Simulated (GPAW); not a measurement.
# Se K edge of Cu2Se (Berzelianite, F-43m): cell size and cost

How large a supercell does the Se K edge of Cu2Se (Berzelianite, F-43m) need, and what does it cost? The absorber has 4 Cu at 2.53 Å and 6 Cu at 2.92 Å (10-fold, site symmetry -43m).

The runs were made apart and are set side by side; the one with the holes farthest apart serves as the reference. All curves get a further Gaussian of 1.5 eV full width, so that line shapes and meshes matter less.

The database entry behind the starting cell is an old determination (1945), so it need not match the best structure at ambient conditions.

### Step 1. Cost and result by level

| run | hole distance (Å) | k mesh | core time | raw zero (eV) | zero less the added terms (eV) | r.m.s. from the reference after the best shift (%) |
| --- | --- | --- | --- | --- | --- | --- |
| GPAW PBE, 12 atoms | 5.8 | 5×5×5 | 2.6 min | 12693.8 | - | 5 |
| GPAW PBE, 18 atoms | 7.2 | 3×3×3 | 14 min | 12693.8 | - | - |

Times are from shared hosts.

| E (eV) | GPAW PBE, 12 atoms | GPAW PBE, 18 atoms |
| --- | --- | --- |
| -2.00 | 0.06 | 0.05 |
| -1.25 | 0.19 | 0.15 |
| -0.50 | 0.42 | 0.38 |
| 0.25 | 0.72 | 0.70 |
| 1.00 | 1.02 | 1.05 |
| 1.75 | 1.31 | 1.38 |
| 2.50 | 1.61 | 1.65 |
| 3.25 | 1.86 | 1.84 |
| 4.00 | 1.95 | 1.88 |
| 4.75 | 1.84 | 1.74 |
| 5.50 | 1.58 | 1.48 |
| 6.25 | 1.24 | 1.22 |
| 7.00 | 0.89 | 0.97 |
| 7.75 | 0.61 | 0.73 |
| 8.50 | 0.45 | 0.54 |
| 9.25 | 0.42 | 0.44 |
| 10.00 | 0.48 | 0.45 |
| 10.75 | 0.59 | 0.54 |
| 11.50 | 0.72 | 0.66 |
| 12.25 | 0.84 | 0.78 |
| 13.00 | 0.92 | 0.88 |
| 13.75 | 0.96 | 0.96 |
| 14.50 | 0.97 | 0.99 |
| 15.25 | 0.94 | 0.96 |
| 16.00 | 0.87 | 0.90 |
| 16.75 | 0.80 | 0.83 |
| 17.50 | 0.76 | 0.78 |
| 18.25 | 0.76 | 0.77 |
| 19.00 | 0.79 | 0.78 |
| 19.75 | 0.85 | 0.82 |
| 20.50 | 0.91 | 0.87 |
| 21.25 | 0.96 | 0.92 |
| 22.00 | 0.99 | 0.98 |
| 22.75 | 1.00 | 1.02 |
| 23.50 | 1.00 | 1.03 |
| 24.25 | 0.99 | 1.02 |
| 25.00 | 0.97 | 0.97 |
| 25.75 | 0.94 | 0.93 |
| 26.50 | 0.92 | 0.90 |
| 27.25 | 0.93 | 0.90 |
| 28.00 | 0.96 | 0.93 |
| 28.75 | 1.01 | 0.99 |
| 29.50 | 1.03 | 1.04 |
| 30.25 | 1.01 | 1.05 |
| 31.00 | 0.98 | 1.04 |

### Step 2. Reading

The smallest cell differs from the reference by 5 % r.m.s. after a shift of 0.0 eV at 0.18 of its cost, so it already gives the shape. Its highest intensity below 24 eV lies at 4.0 eV against 3.8 eV. Whether the reference itself is converged wasn't tested.

The script folds with a Gaussian, whereas the core hole's own line is a Lorentzian, so the onset is too steep and the first peak too high. Lifetime broadening is put in by hand, and intensities beyond about 20 eV depend on it. Meshes are coarse enough for small ripples in Cu2Se (Berzelianite, F-43m). Some cells keep the holes under 6.5 Å apart, so shapes are probably not fully converged. The structures are entries of the Crystallography Open Database, used as given.

Wall times in the study that this comes from, which may hold more runs than are used here (GPAW, PBE, Cu2Se, cutoff 430 eV), on shared hosts:

| run | atoms | k-mesh | spectrum's k-mesh | empty bands | core hole | hardware | wall time |
| --- | --- | --- | --- | --- | --- | --- | --- |
| SCF | 3 | 7×7×7 | – | – | – | 4 MPI ranks of Arm Neoverse V2 | 4 s |
| SCF | 18 | 3×3×3 | – | – | – | 4 MPI ranks of Arm Neoverse V2 | 58 s |
| core-level spectrum | 18 | 3×3×3 | 3×3×3 | 180 | XCH | 4 MPI ranks of Arm Neoverse V2 | 3.6 min |
| SCF | 3 | 7×7×7 | – | – | – | 4 MPI ranks of AMD EPYC 7R43 (Zen 3) | 5.8 s |
| SCF | 12 | 4×4×4 | – | – | – | 4 MPI ranks of AMD EPYC 7R43 (Zen 3) | 16 s |
| core-level spectrum | 12 | 4×4×4 | 5×5×5 | 121 | XCH | 4 MPI ranks of AMD EPYC 7R43 (Zen 3) | 39 s |

[Hosts, paths, dates, database ids (printed as entryN), source tags and the programs' standing remarks are cut or masked in the printed files.]
